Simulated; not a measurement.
**Formation energy and levels of the substitutional impurity Be_Ga in GaBO3 (R-3c)**

Aim: at which Fermi levels does Be_Ga in GaBO3 (R-3c) change its charge? The model is a cell of 80 host atoms with 1 Ga taken out and 1 Be put in.

Method: place-levels on PBEsol runs: charge-transition levels and formation energies with image-charge correction and potential alignment at the atomic sites.

### Step 1. The structure

The cell holds 80 atoms: 15 Ga, 16 B, 48 O and 1 Be. Cell: a = 10.832 Å, b = 10.832 Å, c = 10.832 Å, α = 50.1°, β = 50.1°, γ = 50.1°. It derives from GaBO3 (space group R-3c). Nearest the centre at fractional (0.500, 0.500, 0.500): Be72 at 0.00 Å, O59 at 1.99 Å, O38 at 1.99 Å, O46 at 1.99 Å, O70 at 1.99 Å, O27 at 1.99 Å, O15 at 1.99 Å, B63 at 2.90 Å.

The host's dielectric constants go in as inputs: (3.90, 3.90, 3.48) for the electrons alone, (10.39, 10.39, 11.08) with the ions, computed on the host (DFPT, PBEsol).

The cell's shortest repeat is 9.2 Å.

### Step 2. Charge states

Levels follow from differences of total energies between charge states, each relaxed by itself.

Random displacements of about 0.05 Å break the site symmetry at the start, so that the relaxation can reach a distorted minimum if there is one. Forces are taken at the zone centre alone. The cell holds 1 electron more than the neutral one, with a uniform background that keeps it neutral on the whole.

One state's input; the others differ in charge, spin, start and seed, and in occupations where the table says so.

File qm1.relax/input.yaml:

```yaml
crystal:
  lattice:
    - [4.58490462, 2.64709591, 9.44984534]
    - [-4.58490462, 2.64709591, 9.44984534]
    - [0.0, -5.29419183, 9.44984534]
  atoms:
    - { symbol: Ga, position: [0.25, 0.25, 0.25] }
    - { symbol: Ga, position: [0.0, 0.0, 0.0] }
[... 1 atom line left out ...]
    - { symbol: B, position: [0.375, 0.375, 0.375] }
[... 9 atom lines left out ...]
    - { symbol: B, position: [0.375, 0.375, 0.875] }
    - { symbol: O, position: [0.47446154, 0.27553846, 0.625] }
    - { symbol: O, position: [0.125, 0.47446154, 0.77553846] }
[... 7 atom lines left out ...]
    - { symbol: B, position: [0.375, 0.875, 0.375] }
    - { symbol: O, position: [0.47446154, 0.77553846, 0.125] }
[... 1 atom line left out ...]
    - { symbol: O, position: [0.27553846, 0.625, 0.47446154] }
[... 5 atom lines left out ...]
    - { symbol: B, position: [0.125, 0.625, 0.625] }
[... 4 atom lines left out ...]
    - { symbol: O, position: [0.375, 0.52553846, 0.72446154] }
    - { symbol: O, position: [0.22446154, 0.875, 0.52553846] }
[... 4 atom lines left out ...]
    - { symbol: B, position: [0.875, 0.375, 0.375] }
[... 1 atom line left out ...]
    - { symbol: O, position: [0.625, 0.47446154, 0.27553846] }
    - { symbol: O, position: [0.77553846, 0.125, 0.47446154] }
[... 5 atom lines left out ...]
    - { symbol: B, position: [0.625, 0.125, 0.625] }
[... 5 atom lines left out ...]
    - { symbol: O, position: [0.72446154, 0.375, 0.52553846] }
    - { symbol: O, position: [0.52553846, 0.22446154, 0.875] }
[... 2 atom lines left out ...]
    - { symbol: B, position: [0.625, 0.625, 0.125] }
[... 4 atom lines left out ...]
    - { symbol: O, position: [0.875, 0.52553846, 0.22446154] }
[... 1 atom line left out ...]
    - { symbol: O, position: [0.52553846, 0.72446154, 0.375] }
[... 1 atom line left out ...]
    - { symbol: Be, position: [0.5, 0.5, 0.5] }
[... 7 atom lines left out ...]
    - { symbol: O, position: [0.52553846, 0.72446154, 0.875] }
  host:
    repeats: [2, 2, 2]
    atoms:
      - { symbol: Ga, position: [0.5, 0.5, 0.5] }
      - { symbol: Ga, position: [0.0, 0.0, 0.0] }
      # ... 8 more atoms of the perfect host
total_charge: -1
basis:
  ecutwfc: 420
  xc_grid: 2
hamiltonian:
  xc: pbesol
kpoints:
  mp_grid: { grid: [1, 1, 1] }
scf:
  occupations: { method: fixed }
  max_iter: 80
output:
  forces: true
  charged_corrections:
    epsilon: [3.9, 3.9, 3.48]
    static_epsilon: [10.39, 10.39, 11.08]
    defect_position: [0.5, 0.5, 0.5]
relax:
  f_tol: 0.02
  max_steps: 80
  random_displacement: { amplitude: 0.05, seed: 725 }
checkpoint:
  write: "../qm1.relax.run"
  compress: false
  write_wavefunctions: true
  write_every: 100000
```

The run is started by

```
$ dft run input.yaml --threads 4 --pin off --max-ram 6594MiB --backend cpu --events-out ev --progress --plain --runs-dir out
```

The run of this state that the levels use, under PBEsol:

File qm1.point/input.yaml:

```yaml
crystal:
  checkpoint: "../qm1.relax.run"
  host: checkpoint
total_charge: -1
basis:
  ecutwfc: 420
  xc_grid: 2
hamiltonian:
  xc: pbesol
kpoints:
  mp_grid: { grid: [1, 1, 1] }
scf:
  occupations: { method: fermi_dirac, width: 0.01 }
  max_iter: 80
output:
  forces: true
  eigenvalues: true
  charged_corrections:
    epsilon: [3.9, 3.9, 3.48]
    static_epsilon: [10.39, 10.39, 11.08]
    defect_position: [0.5, 0.5, 0.5]
  eigenstates: { localisation: true }
  populations: true
  band_densities: [{ bands: [v1, v1] }, { bands: [c1, c1] }]
  write_density: true
  write_potential: true
  volumetric_format: npy
checkpoint:
  read: "../qm1.relax.run"
  write: "../qm1.point.run"
  compress: false
  write_wavefunctions: false
  write_every: 100000
```

Relaxations under PBEsol at the zone centre alone; times on 4 threads of Arm Neoverse V2, shared host:

```csv
charge,moment (μB),occupations,outcome,steps,largest displacement against the far atoms (Å),time
−1,0,fixed,converged,19,0.56,82 s
0,1,fixed,not converged,-,-,63 s
0,1,fermi-dirac,converged,12,0.75,3 min
```

Single points under PBEsol at the zone centre alone; times on 4 threads of Arm Neoverse V2, shared host:

```csv
charge,moment (μB),occupations,outcome,time
−1,0,fermi-dirac,converged,5.8 s
0,1,fermi-dirac,converged,20 s
```

Distances (Å) from Be72 to the nearest atoms after relaxation with PBEsol:

```csv
charge,moment (μB),1.,2.,3.,4.,5.,6.
−1,0,O 1.66,O 1.66,O 1.66,O 2.41,O 2.41,O 2.41
0,1,O 1.61,O 1.61,O 1.61,O 2.58,O 2.58,O 2.58
```

### Step 3. Placing the levels, PBEsol

A charged cell interacts with its images and the background, and its potential has another zero than the host's. place-levels removes the first by a point-charge model, screened by the static dielectric constant since the ions have relaxed around the charge, and the second by comparing potentials at atoms far from the defect.

The host is a run of the defect-free crystal in the same cutoffs, grids and k-points, so that basis and sampling errors cancel in part in the differences. Chemical potentials are energies per atom of Ga (alpha-Ga (Cmce)) and Be (hcp), run with the same functional and cutoff.

File levels.point.yaml:

```yaml
host:
  run: host.point.run
states: [qm1.point.run, q0_M1.point.run]
geometry_from:
  qm1.point.run: qm1.relax.run
  q0_M1.point.run: q0_M1.relax_smeared.run
  host.point.run: host.relax.run
chemical_potentials:
  Ga:
    energy: -3743.200989
    dataset: "<sha256 of the dataset>"
  Be:
    energy: -90.352386
    dataset: <sha256 of the dataset>
```

The run is started by

```
$ dft place-levels levels.point.yaml -- --threads 4 --pin off --max-ram 6594MiB
```

Numbers of over 12 decimals in the logs are rounded to 6 here.

The program printed:

```text
[... repeated set-up lines and file paths are left out, and long positions are rounded to six places ...]
(0/-1) 0.541 eV above the valence edge, 3.615 eV under the conduction edge
formation energy of charge 0: +1.700 eV with the Fermi level at the valence edge
formation energy of charge -1: +2.241 eV with the Fermi level at the valence edge
  edges by pbesol of host.levels_from (<dir>), its mesh sampled to repeats of 9.17 Å (the valence edge -0.000 eV and the conduction edge -0.000 eV from those of the host's own run), gap 4.155 eV; the host is sampled to repeats of 9.17 Å
  the defect's cells are sampled to repeats of 9.17 Å, like sampling
  charge 0: +0.009 eV for its dipole among its images, +0.000 omitted
  states[1] (q0_M1.point.run): levels filled in part (TS 0.014 eV): its energy is of no whole electron's
  charge -1: -85643.9320 eV with its correction of +0.462 eV, at epsilon [10.39, 10.39, 11.08], aligned at sites: -0.2056 eV, mean over 35 atomic sites at or beyond 4.58 Å from the defect at [0.5000, 0.5000, 0.5000], with +0.000000 for the charge's moments [...]
  of states[1] (q0_M1.point.run): its only k-point is the zone centre, where a defect's energies can be off by tenths of an eV or more: see "From the zone centre to a mesh" in the quickstart; [...]
  of states[0] (qm1.point.run): how wide its charge is, is not read beside other atoms or cores, and a band state would take no correction. [...]
Finding the band edges on the unit cell
scf.lower_state_search is light: the run mostly follows only what its SCF or, in some runs, a test of equal spin channels shows. [...]
Engine: dft, aarch64-unknown-linux-gnu
Pseudopotentials: kind: paw
Pseudopotential: Ga, paw, valence charge 13, recommended cutoff 420 eV (normal), Ga.paw, content sha256 <sha256 of the dataset>
Pseudopotential: B, paw, valence charge 3, recommended cutoff 420 eV (normal), B.paw, content sha256 <sha256 of the dataset>
Pseudopotential: O, paw, valence charge 6, recommended cutoff 420 eV (normal), O.paw, content sha256 <sha256 of the dataset>
Functional definition: PBEsol
  name "PBEsol"
  cite "Perdew et al., Phys. Rev. Lett. 100, 136406 (2008) doi:10.1103/PhysRevLett.100.136406"
  cite "Perdew, Burke & Ernzerhof, Phys. Rev. Lett. 77, 3865 (1996) doi:10.1103/PhysRevLett.77.3865"
  parent pbesol
  exchange = pbesol_x
  correlation = pbesol_c
Crystal: 10 atoms, lattice volume = 86.017 Å³
Basis set: ecut = 420 eV, 1659 PW (Γ), exchange–correlation on 80×80×80 points (8 copies of the dense FFT grid, shifted against one another)
Bands: 44, of which v1, the nominal top of the filled ones, is band 34 counted from 1 (33 counted from 0)
Symmetry: 12 space group operations
Space group: R-3c (ITA 167), of the structure as read, at distance tolerance 4.4e-5 Å
k-points: 4 of 8
Non-local potential: Ga, projectors of the file, l = 0: 2, l = 1: 2, l = 2: 3, l = 3: 1
Non-local potential: B, projectors of the file, l = 0: 2, l = 1: 2, l = 2: 1
Non-local potential: O, projectors of the file, l = 0: 2, l = 1: 2, l = 2: 1
PAW form: soft (Blöchl's): semilocal exchange-correlation on the pseudo side does not see the compensation charge
PAW frozen core: Ga, regenerated for the run's functional, and the local potential with it (the file was generated under x = pbe(κ = 0.804, μ = 0.219515), c = pbe(β = 0.066725))
PAW frozen core: B, regenerated for the run's functional, and the local potential with it (the file was generated under x = pbe(κ = 0.804, μ = 0.219515), c = pbe(β = 0.066725))
PAW frozen core: O, regenerated for the run's functional, and the local potential with it (the file was generated under x = pbe(κ = 0.804, μ = 0.219515), c = pbe(β = 0.066725))
PAW one-centre angular grid: Ga, 590 points (default); XC on 64 Gauss nodes
PAW one-centre angular grid: B, 110 points (default); XC on 64 Gauss nodes
PAW one-centre angular grid: O, 110 points (default); XC on 64 Gauss nodes
Initial density: superposition of atomic densities (neutral atoms: chi_scale 0, normalization atom), corrected by the library's trained network
Initial wavefunctions: pseudopotential atomic-orbital guess
Functional: x = pbesol(κ = 0.804, μ = 0.123457), c = pbesol(β = 0.046)
SCF iter   1: F=—  HF=-11163.370984 eV  |F-HF|=—  |Δ(HF+E_count)|=         —  Δρ=1.48e-2  dr2=1.36e-1  ethr=1.77e-3  ⟨swp⟩=6.2  Hψ=703  notcnv=0
all-band conjugate gradients solve this SCF's bands
preconditioner: auto → Resta (q_TF=auto, 2.623 Å⁻¹)  ε∞=4.3  [insulator: Δε(μ)=4.040 eV  Ē_g=18.143 eV  σ=0.010 eV  W_gap=1.00  n_scr=20 (ndim 8)  ℏωp=33.0 eV  f_vac=0.000  D(μ)=0.00/eV (n_scr^D=0)  ε∞_Penn≈4.3]
SCF iter   2: F=—  HF=-11163.331282 eV  |F-HF|=—  |Δ(HF+E_count)|=   3.97e-2  Δρ=2.22e-3  dr2=3.57e-3  ethr=2.00e-4  ⟨swp⟩=2.2  Hψ=296  notcnv=0  defer=18
SCF iter   3: F=—  HF=-11163.331043 eV  |F-HF|=—  |Δ(HF+E_count)|=   2.40e-4  Δρ=1.09e-3  dr2=8.49e-4  ethr=5.25e-6  ⟨swp⟩=2.8  Hψ=295  notcnv=0  defer=18
SCF iter   4: F=—  HF=-11163.331117 eV  |F-HF|=—  |Δ(HF+E_count)|=   7.41e-5  Δρ=2.95e-4  dr2=4.63e-5  ethr=1.25e-6  ⟨swp⟩=2.0  Hψ=281  notcnv=0  defer=18
SCF iter   5: F=—  HF=-11163.331085 eV  |F-HF|=—  |Δ(HF+E_count)|=   3.18e-5  Δρ=1.14e-4  dr2=6.50e-6  ethr=6.81e-8  ⟨swp⟩=2.2  Hψ=291  notcnv=0  defer=18
SCF iter   6: F=—  HF=-11163.331090 eV  |F-HF|=—  |Δ(HF+E_count)|=   4.92e-6  Δρ=1.68e-5  dr2=2.14e-7  ethr=9.55e-9  ⟨swp⟩=2.5  Hψ=297  notcnv=0  defer=18
SCF iter   7: F=-11163.331090 eV  HF=-11163.331090 eV  |F-HF|=2.29e-10  |Δ(HF+E_count)|=   1.60e-7  Δρ=2.56e-6  dr2=4.74e-9  ethr=1.47e-10  ⟨swp⟩=8.0  Hψ=533  notcnv=0
SCF 1 converged in 7 iterations: F = -11163.331090 eV  dr2 = 4.74e-9
  greatest PAW one-centre occupation: 0.998 electrons in one spin orbital (limit 2), on the Ga atom at site 1 (counted from 0), in its partial waves of l = 2
NSCF: frozen V_eff on 32 k-points
NSCF: frozen V_eff on 32 k-points
[...]
SCF converged after 7 iterations
Free energy (F): -11163.331090 eV
Harris-Foulkes:  -11163.331090 eV  (|F-HF|=2.29e-10)
Internal energy: -11163.331090 eV  (E = F + TS)
E sigma→0 (E₀):  -11163.331090 eV
Fermi energy:    9.708055 eV
--- Per-component energies (eV) ---
  E_band       = -70.879466
  E_kinetic    = 1388.597178
  E_local      = -5529.906239  (includes V_loc(G=0)·N_el)
  E_nonlocal   = 1186.589236
  E_hartree    = 2358.681393
  E_xc         = -632.621164
  E_vxc        = -747.359937  (∫ρ·V_xc dr)
  E_paw        = -4991.226229  (= ΣΔE_a)
  E_vpaw       = -1086.177261  (= ΣTr[D̂ρ^β])
  E_aug_tail   = 0.014869  (compensation charges beyond the density's cutoff)
  E_ewald      = -4945.427239
  E_core_change = 1.967105  (= ΣΔE_core)
  E_smearing   = -0.000000  (= −TS)
  E_closure    = 0.000000  (closes the sum)
  Σ components = -11163.331090   (vs F -11163.331090, Δ=0.00e0)
  [band-id]    e_kinetic+e_local+e_nonlocal+2·e_hartree+e_vxc+e_vpaw+e_augmentation_tail = -70.879368   (vs E_band -70.879466, Δ=9.83e-5)
--- Band table (eV) ---
  k-point 0: bands = ["-12.3505", "-10.8945", "-9.9980", "-9.9980", [... 36 left out ...] "18.4159", "18.5037", "20.3863", "20.3863"]
  k-point 1: bands = ["-11.3447", "-11.3447", "-10.1400", "-10.1400", [... 36 left out ...] "19.0635", "19.0635", "19.9499", "19.9499"]
  [... further k-points left out ...]
  band table: 44 of 44 bands, residual norms ≤ 1.0e-3 eV; checked for missing levels (by up to 5 random probe vectors, on a GPU possibly others besides, in at most 1 round, or by a solve in the whole basis): settled at every k-point
Analysis tables were printed to stdout; those that stand in <dir> are files there too
```

Run time: 5.3 s. Hardware: 4 threads of Arm Neoverse V2, shared host.

The column dr2 measures how far the density is from self-consistency, as an energy; F and HF (Harris–Foulkes) agree once it is small.

Under PBEsol the gap is 4.16 eV, (0/−1) 0.54 eV.

Levels between the charges placed, in eV above the valence top:

```csv
,gap (eV),(0/−1)
PBEsol,4.16,0.54
```

Corrections by state:

```csv
charge,moment (μB),image terms and alignment (eV),band filling (eV),ε used,"over the lowest of its charge, as the program ranks them, band filling apart (eV)"
0,1.0,0.009,-,-,0.000
−1,0.0,0.462,-,"principal values (10.39, 10.39, 11.08)",0.000
```

From the program's caveats on the states, each cut to its opening words:

- charge 0 (1 μB), −1: its only k-point is the zone centre, where a defect's energies can be off by tenths of an eV or more
- charge 0 (1 μB): its displacements don't fall off away from the defect: farther atoms stand 0.013 Å off the host's places
- charge −1: how wide its charge is, is not read beside other atoms or cores, and a band state would take no correction
- charge −1: its displacements don't fall off away from the defect: farther atoms stand 0.023 Å off the host's places

(Continued in part 2 of 2.)

[Logs are printed without paths, hosts, clocks, repeated set-up lines and the standing remarks that a program may print on its own settings, such as how far it seeks lower states.]

[Hosts, paths, dates, database ids (printed as entryN), source tags and the programs' standing remarks are cut or masked in the printed files.]

[Where a table of states has a column of steps, it counts the stored structures, which are thinned; the runs took as many ionic steps or more.]

[A defect's name tells the site on which it was built; relaxed atoms can leave that site.]

[For some hosts the program warned that the k-mesh of the response run may be too coarse for force constants and the static dielectric constant; such warnings are not shown here.]
